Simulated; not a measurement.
## Optical response of Cu2O (Cuprite)

What colour and refractive index does Cu2O (Cuprite) have at this level of theory? The cell comes from an older database entry, whose edges can differ from later determinations, mostly by under a per cent.

Main program and level: unnamed code; DFT, PBE, plane-wave PAW, default files, scalar-relativistic, independent-particle optical response without local fields.

Most raw output is cut from this account.

The database entry behind the starting cell differs from later determinations by our own check (0.1 to 0.3 % short, probably kX units), so it need not match the best structure at ambient conditions.

## 1. Set-up

It takes space group Pn-3m (No. 224, cubic). The conventional cell has a = 4.260 Å, b = 4.260 Å, c = 4.260 Å, α = 90.00°, β = 90.00°, γ = 90.00°. Nearest to Cu lie 2 O at 1.84 Å. Nearest to O lie 4 Cu at 1.84 Å. Farther neighbours and most contacts between anions are not listed.

## 2. Ground state and bands

The self-consistent density comes first; it also tells whether there is a gap, which decides the occupations and the need for a Drude term.

This step: DFT, PBE, plane-wave PAW, default files, scalar-relativistic, ground state.

File input.yaml:

```yaml
crystal:
  lattice:
    - [4.26, 0.0, 0.0]
    - [0.0, 4.26, 0.0]
    - [0.0, 0.0, 4.26]
  atoms:
    - { symbol: Cu, position: [0.75, 0.25, 0.75] }
    - { symbol: Cu, position: [0.75, 0.75, 0.25] }
    - { symbol: Cu, position: [0.25, 0.75, 0.75] }
    - { symbol: Cu, position: [0.25, 0.25, 0.25] }
    - { symbol: O, position: [0.5, 0.5, 0.5] }
    - { symbol: O, position: [0.0, 0.0, 0.0] }
kpoints:
  mp_grid: { grid: [5, 5, 5] }
  band_path:
    path:
      - [[0.0, 0.0, 0.0], [0.0, 0.5, 0.0], [0.5, 0.5, 0.0], [0.0, 0.0, 0.0], [0.5, 0.5, 0.5], [0.0, 0.5, 0.0]]
      - [[0.5, 0.5, 0.0], [0.5, 0.5, 0.5]]
    npoints: 11
scf:
  occupations: { method: fermi_dirac, width: 0.05 }
  n_extra_bands: 10
hamiltonian:
  xc: pbe
  pseudopotentials: { kind: paw }
output:
  forces: true
  stress: true
  populations: true
  write_bands: true
  write_density: true
  write_potential: true
  elf: true
  volumetric_format: npy
```

Run with:

```
> dft run input.yaml --threads 4 --pin off --max-ram 8192MiB --backend cpu --events-out ev --progress --plain --runs-dir out
```

Wall time 5.1 s (4 threads of Arm Neoverse N1, shared host); peak memory 0.45 GiB; 17 s of CPU time.

Read-outs, printed or worked out from the files:

| Item | Value |
| --- | --- |
| free energy | -27632.9681 eV |
| Fermi energy | 11.31 eV |
| gap by band count | 0.5340 eV |
| electrons | 88 |
| symmetry operations | 48 |
| pressure | 3.246 GPa |
| volume | 77.31 Å³ |
| gap on the path | 0.5340 eV |
| least direct gap on the path | 0.5340 eV |

There is a gap, 0.53 eV on the path, so no carriers' term is needed. The cell is left with a pressure of 3.2 GPa, as it stands unrelaxed at this level.

The electronic bands at the labelled points (eV, zero at the Fermi level; v1 is the highest filled band, c1 the lowest empty one):

```tsv
point	v4	v3	v2	v1	c1	c2	c3	c4
Γ	-1.86	-0.31	-0.31	-0.31	0.23	0.90	0.90	7.60
0.45 of the way	-1.88	-1.55	-0.43	-0.43	0.66	1.68	2.17	6.93
X	-1.51	-1.51	-0.70	-0.70	1.94	1.94	3.90	3.90
0.55 of the way	-1.56	-1.56	-0.86	-0.86	1.89	1.89	3.56	3.56
M	-1.52	-1.52	-0.96	-0.96	1.60	1.60	3.53	3.53
0.55 of the way	-1.84	-1.49	-0.85	-0.55	1.02	2.17	2.69	5.42
Γ	-1.86	-0.31	-0.31	-0.31	0.23	0.90	0.90	7.60
0.55 of the way	-1.73	-1.16	-1.16	-0.86	1.71	2.86	2.86	4.07
R	-1.29	-0.88	-0.88	-0.88	2.12	2.12	2.12	4.57
0.55 of the way	-1.64	-1.43	-0.96	-0.87	1.99	2.48	2.87	4.13
X	-1.51	-1.51	-0.70	-0.70	1.94	1.94	3.90	3.90
jump to M	-1.52	-1.52	-0.96	-0.96	1.60	1.60	3.53	3.53
0.45 of the way	-1.31	-1.31	-1.14	-0.91	1.39	3.00	3.07	3.07
R	-1.29	-0.88	-0.88	-0.88	2.12	2.12	2.12	4.57
```

ELF in the ac plane at fractional y = 0.250, with atoms of Cu within 0.2 Å of it. It is the smooth field of the valence electrons, not physical close to the nuclei.

Ten even steps from '_' (0.03) to '@' (0.81), each cell a mean:
```
--::..__..........::::......
....________....::::----....
..__________....::++%%%%--..
..____________..::++@@%%--::
..__________......--++++::::
....______..::::....::::::..
............----::..........
....::::......--::..__......
..::::----........________..
..::++%%%%--....__________..
..::++@@%%--::..____________
....--++++::::..__________..
::....::::::......______..::
--::......................--
```
Atoms in or near the plane, at fractional coordinates: Cu at (0.75, 0.75), Cu at (0.25, 0.25).

Valence density in the ac plane at fractional y = 0.250, with atoms of Cu within 0.2 Å of it. It is the smooth field of the valence electrons, not physical close to the nuclei.

Ten steps, logarithmic in the rise over the least value, from '_' (0 e/Å³) to '@' (44 e/Å³), each cell a mean:
```
__________________..::::....
________________::==**++--..
______________..--##@@@@++::
______________..--##@@@@**::
______________..::++####==..
________________..::----::__
__________________......____
____..::::....______________
__::==**++--..______________
..--##@@@@++::______________
..--##@@@@**::______________
..::++####==..______________
__..::----::________________
____......__________________
```
Atoms in or near the plane, at fractional coordinates: Cu at (0.75, 0.75), Cu at (0.25, 0.25).

## 3. Spectrum

The spectrum is a sum over vertical transitions between filled and empty bands at the fixed density, so many empty bands are needed.

This step: DFT, PBE, plane-wave PAW, default files, scalar-relativistic, independent-particle optical response without local fields.

input.yaml, the sections that differ from step 2:

```yaml
kpoints:
  mp_grid: { grid: [5, 5, 5] }
scf:
  occupations: { method: fixed }
output:
  optics:
    e_range: [0, 20]
    de: 0.05
    sigma: 0.1
    nscf_kmesh: { grid: [6, 6, 6] }
    bands: { spectra_wanted_up_to: 20 }
# crystal, hamiltonian: as in step 2
```

Elapsed: 49 s, on 4 threads; peak memory 1.1 GiB; 3.1 min of CPU time.

Read-outs, printed or worked out from the files:

* electronic dielectric constant ε∞, mean over x, y and z (by symmetry where fewer were run): 9.567
* absorption onset, first axis (α over 10⁴ cm⁻¹, or the direct gap if that lies higher): 1.192 eV
* main peak of Im epsilon, first axis: 3.012 eV
* photocurrent from vertical transitions in a film 500 nm thick on a perfect mirror (two passes), AM1.5G, no front reflection, all carriers collected: 41.20 mA/cm²
* least direct gap on the mesh: 0.5340 eV
* bands summed: 87
* spectra valid up to: 32.46 eV
* program's estimate of the k-sum error in Im epsilon: 0.07 %
* electrons in the f-sum: 26.48

The Im ε, any direction has structure finer than the step of the table below, so its rows give means over 0.5 eV, whole bins alone (the curve runs from 0 to 20 eV). Peaks (eV: height): 3.00: 16.0, 3.90: 14.1.

Im ε, any direction against photon energy; means over each step:

photon energy (eV), Im ε, any direction and a bar:
```
      0.5        0.0 
      1.0        0.2 
      1.5        2.8 ######
      2.0        3.7 ########
      2.5        7.0 ###############
      3.0       14.2 ##############################
      3.5       11.3 ########################
      4.0       12.3 ##########################
      4.5        6.9 ###############
      5.0        4.2 #########
      5.5        4.4 #########
      6.0        3.1 #######
      6.5        2.7 ######
      7.0        2.6 ######
      7.5        3.5 #######
      8.0        3.6 ########
      8.5        2.5 #####
      9.0        2.2 #####
      9.5        2.2 #####
     10.0        2.1 ####
     10.5        2.0 ####
     11.0        2.0 ####
     11.5        1.8 ####
     12.0        1.6 ###
     12.5        1.6 ###
     13.0        1.4 ###
     13.5        1.2 ##
     14.0        1.2 ###
     14.5        1.2 ##
     15.0        1.1 ##
     15.5        1.2 ##
     16.0        1.0 ##
     16.5        1.0 ##
     17.0        1.0 ##
     17.5        1.1 ##
     18.0        1.2 ##
     18.5        1.1 ##
     19.0        0.9 ##
     19.5        0.8 ##
```

The Re ε, any direction by photon energy:

```tsv
photon energy (eV)	Re ε, any direction
0.0	9.57
0.5	9.82
1.0	10.9
1.5	11.9
2.0	11.8
2.5	14.1
3.0	9.30
3.5	5.05
4.0	-0.990
4.5	-2.69
5.0	-1.25
5.5	0.200
6.0	-0.174
6.5	0.559
7.0	1.13
7.5	1.25
8.0	0.0815
8.5	0.0599
9.0	0.252
9.5	0.694
10.0	0.272
10.5	0.916
11.0	0.378
11.5	0.272
12.0	0.411
12.5	0.365
13.0	0.379
13.5	0.556
14.0	0.569
14.5	0.597
15.0	0.634
15.5	0.566
16.0	0.670
16.5	0.672
17.0	0.704
17.5	0.849
18.0	0.635
18.5	0.539
19.0	0.479
19.5	0.512
20.0	0.523
```

The reflectivity at normal incidence, any direction has structure finer than the step of the table below, so its rows give means over 0.5 eV, whole bins alone (the curve runs from 0 to 20 eV). Peaks (eV: height): 3.05: 44.7, 4.05: 48.8, 5.65: 33.4, 8.10: 27.4, 10.75: 16.9.

Reflectivity at normal incidence, any direction against photon energy; means over each step:

```tsv
photon energy (eV)	reflectivity at normal incidence, any direction (%)
0.5	26.7
1.0	29.1
1.5	31.4
2.0	31.7
2.5	36.8
3.0	43.4
3.5	39.0
4.0	46.8
4.5	45.0
5.0	34.2
5.5	29.3
6.0	26.2
6.5	18.8
7.0	15.6
7.5	19.7
8.0	25.7
8.5	21.5
9.0	18.0
9.5	15.2
10.0	16.6
10.5	13.6
11.0	15.8
11.5	15.2
12.0	13.1
12.5	13.3
13.0	12.6
13.5	9.31
14.0	8.86
14.5	8.30
15.0	7.77
15.5	8.37
16.0	6.79
16.5	6.79
17.0	5.91
17.5	6.21
18.0	8.03
18.5	8.37
19.0	7.74
19.5	6.75
```

Table of refractive index n and extinction k by photon energy:

```tsv
photon energy (eV)	n	k
0.0	3.09	0
0.5	3.13	0
1.0	3.31	6.4e-4
1.5	3.48	0.427
2.0	3.47	0.523
2.5	3.87	0.927
3.0	3.73	2.15
3.5	2.90	1.84
4.0	2.47	2.66
4.5	1.50	2.23
5.0	1.23	1.66
5.5	1.60	1.54
6.0	1.21	1.28
6.5	1.28	1.05
7.0	1.41	0.922
7.5	1.59	1.13
8.0	1.38	1.35
8.5	1.10	1.07
9.0	1.12	0.997
9.5	1.23	0.900
10.0	1.08	0.941
10.5	1.24	0.796
11.0	1.08	0.891
11.5	1.01	0.860
12.0	1.01	0.787
12.5	1.00	0.799
13.0	0.956	0.732
13.5	0.939	0.571
14.0	0.973	0.614
14.5	0.977	0.599
15.0	0.983	0.577
15.5	0.971	0.614
16.0	0.972	0.524
16.5	0.978	0.534
17.0	0.972	0.491
17.5	1.06	0.518
18.0	0.991	0.589
18.5	0.929	0.569
19.0	0.864	0.517
19.5	0.862	0.482
20.0	0.839	0.426
```

The loss function −Im 1/ε at q → 0, any direction has structure finer than the step of the table below, so its rows give means over 0.5 eV, whole bins alone (the curve runs from 0 to 20 eV). Peaks (eV: height): 6.40: 0.360, 10.25: 0.532, 13.40: 0.806.

Loss function −Im 1/ε at q → 0, any direction against energy loss; means over each step:

```tsv
energy loss (eV)	loss function −Im 1/ε at q → 0, any direction
0.5	0
1.0	0.00104
1.5	0.0183
2.0	0.0235
2.5	0.0278
3.0	0.0487
3.5	0.0763
4.0	0.0797
4.5	0.134
5.0	0.229
5.5	0.226
6.0	0.319
6.5	0.355
7.0	0.318
7.5	0.249
8.0	0.280
8.5	0.403
9.0	0.450
9.5	0.431
10.0	0.474
10.5	0.451
11.0	0.486
11.5	0.554
12.0	0.582
12.5	0.601
13.0	0.680
13.5	0.724
14.0	0.669
14.5	0.671
15.0	0.658
15.5	0.687
16.0	0.692
16.5	0.679
17.0	0.666
17.5	0.590
18.0	0.666
18.5	0.763
19.0	0.861
19.5	0.877
```

Optical constants at common wavelengths, from n + ik = √ε:

```tsv
wavelength (nm)	n	k	R (%)	1/α
800	3.47	0.447	31.2	142 nm
532	3.77	0.639	34.9	66 nm
450	4.01	1.303	40.2	27 nm
405	3.51	2.246	44.7	14 nm
365	2.79	1.870	37.5	16 nm
308	2.38	2.662	48.6	9.2 nm
248	1.23	1.662	36.4	12 nm
```

Rows near the edge hang on the gap, which this functional as a rule makes too small, and phonon-assisted absorption is left out.

In reflection the computed colour is faintly blue: x = 0.293, y = 0.309, luminous reflectivity 34 %.

The f-sum over the summed bands holds 26.5 of the cell's 88 electrons outside the frozen cores, 36 of which lie in bands more than 12 eV below the Fermi level, whose transitions come at higher energies. Up to 20 eV the strength has a mean oscillator energy of 5.5 eV, well above the main peak, so higher transitions carry much of it.

## 4. Static response with local fields

Perturbation theory gives the static response with local fields and the functional's kernel, and it needs no empty bands.

This step: DFT, PBE, plane-wave PAW, default files, scalar-relativistic, static field response by perturbation theory with local fields.

input.yaml: that of step 3 with these lines changed.

```diff
@@ -19,8 +19,2 @@
   pseudopotentials: { kind: paw }
-output:
-  optics:
-    e_range: [0, 20]
-    de: 0.05
-    sigma: 0.1
-    nscf_kmesh: { grid: [6, 6, 6] }
-    bands: { spectra_wanted_up_to: 20 }
+dielectric: {}
```

Wall time 52 s (4 threads); peak memory 0.73 GiB; 3.1 min of CPU time.

This step gave:

* electronic dielectric constant ε∞, mean over x, y and z (by symmetry where fewer were run): 9.172

ε∞ with local fields:

```
9.17 0.00 0.00
0.00 9.17 0.00
0.00 0.00 9.17
```

Diagonal elements. Born, by row:

```tsv
atom	Z*xx (e)	Z*yy (e)	Z*zz (e)
Cu1	0.823	0.823	0.823
Cu2	0.823	0.823	0.823
Cu3	0.823	0.823	0.823
Cu4	0.823	0.823	0.823
O5	-1.645	-1.645	-1.645
O6	-1.645	-1.645	-1.645
```

Mean Born charges are Cu +0.82 and O -1.65, against formal valences of +1 and -2. They fall short of the ionic values, as in covalent bonds.

## 5. What came out

| Property | Result |
| --- | --- |
| gap on the path | 0.534 eV |
| least direct gap on the path | 0.534 eV |
| electronic dielectric constant ε∞, mean over x, y and z (by symmetry where fewer were run) (independent particles) | 9.57 |
| absorption onset, first axis (α over 10⁴ cm⁻¹, or the direct gap if that lies higher) | 1.19 eV |
| main peak of Im epsilon, first axis | 3.01 eV |
| photocurrent from vertical transitions in a film 500 nm thick on a perfect mirror (two passes), AM1.5G, no front reflection, all carriers collected | 41.2 mA/cm² |
| electronic dielectric constant ε∞, mean over x, y and z (by symmetry where fewer were run) (static response with local fields) | 9.17 |

At this level (PBE, independent particles) Cu2O has ε∞ = 9.57 (9.17 with local fields) and n = 3.21 at 1550 nm; absorption sets in near 1.2 eV, and Im ε peaks at 3.0 eV. The gap on the path is direct, 0.53 eV. The absorption coefficient passes 10⁴ cm⁻¹ only at 1.19 eV, 0.66 eV above the least direct gap: the lowest transitions are weak or forbidden for this polarisation, or few states take part. Distinct maxima of Im ε, read by a parabola through the highest points, lie at 3.01 eV (16), 3.89 eV (14), 5.52 eV (5.0) and 7.80 eV (3.9). The f-sum over the summed bands holds 26.5 of the cell's 88 electrons outside the frozen cores, 36 of which lie in bands more than 12 eV below the Fermi level, whose transitions come at higher energies. Up to 20 eV the strength has a mean oscillator energy of 5.5 eV, well above the main peak, so higher transitions carry much of it. In reflection the computed colour is faintly blue: x = 0.293, y = 0.309, luminous reflectivity 34 %. With local fields and the functional's kernel the static response is 9.17 against 9.57 for independent particles (-4 %). In the base spectrum excitons and phonon-assisted transitions are missing, and so are local fields; PBE gaps are as a rule too small, which pulls the onset down and ε∞ up. In the base run ε includes the program's bounded estimate of what the bands above those summed add. Besides steps told in other documents, this task had 1 step that ran out of time; those not told in a step above aren't shown.

[Logs are printed without paths, hosts, clocks, repeated set-up lines and the standing remarks that a program may print on its own settings, such as how far it seeks lower states.]

[Hosts, paths, dates, database ids (printed as entryN), source tags and the programs' standing remarks are cut or masked in the printed files.]
